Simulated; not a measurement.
## GaAs (F-43m): free strain along [001] against strain, fitted and tested on a withheld row

System: GaAs (F-43m), 1 Ga and 1 As in the cell. From the study “GaAs (F-43m): modes against biaxial strain in the (001) plane”.

Method: DFT PBE, scalar-relativistic, plane waves, PAW; PAW set soft_1. Settings shared by all rows: cutoff 420 eV, 12×12×12 k-mesh. At strain (%) 1 the gap on the mesh is under 0.05 eV, where mesh and smearing no longer suit, so this member is left out. Only the zone centre was solved, so an instability at another wavevector cannot show here.

Stress is positive in compression; energies are extrapolated to zero smearing, and E0 is that at rest; members with a gap under 0.05 eV are left out; the edges not held and the atoms are relaxed in each cell.

Computed values, one withheld:

| strain (%) | free strain along [001] (%) |
| --- | --- |
| -4 | 3.306 |
| -3 | 2.485 |
| -2 | 1.661 |
| -1 | 0.833 |
| 0 | 0.000 |
| 2 | ? |
| 3 | -2.538 |
| 4 | -3.414 |

**Question.** What free strain along [001] should the row at strain = 2 % hold? Fit a suitable law to the other rows.

**Law.** A free edge answers a strain in proportion at first, so a cubic holds the ratio and its change. In symbols, y = c0 + c1 x + c2 x² + c3 x³, both in %, with free strain along [001] in %.

**Fit.** Least squares on 7 rows gives c0 = 0.0024257, c1 = -0.83404, c2 = -0.0034443 and c3 = -3.6952e-4.

| strain (%) | computed | fit | computed − fit |
| --- | --- | --- | --- |
| -4 | 3.306 | 3.3071 | -0.0011 |
| -3 | 2.485 | 2.4835 | 0.0015 |
| -2 | 1.661 | 1.6597 | 0.0013 |
| -1 | 0.833 | 0.8334 | -0.0004 |
| 0 | 0.000 | 0.0024 | -0.0024 |
| 3 | -2.538 | -2.5407 | 0.0027 |
| 4 | -3.414 | -3.4125 | -0.0015 |

At zero strain the ratio is −c1 = 0.834, which for a (001) plane of a cubic crystal is 2 C12/C11.

**Prediction.** At strain = 2 % the law predicts -1.6824 %. The computed value is -1.677 %, 0.0054 above the prediction (0.3 % of it). The row lies between fitted rows, so this is an interpolation. The miss is 3.1 times the rms residual of the fit, 0.0017.

Measured cost of this study's runs, whether or not they are used above (PBE, GaAs, 2 atoms, k-mesh 12×12×12, cutoff 420 eV), all on 4 threads of Arm Neoverse V2, shared host:

| run | runs | wall time |
| --- | --- | --- |
| cell relaxation | 9 | 3.2 to 14 s each |
| DFPT phonons | 8 | 11 to 28 s each |

[Hosts, paths, dates, database ids (printed as entryN), source tags and the programs' standing remarks are cut or masked in the printed files.]
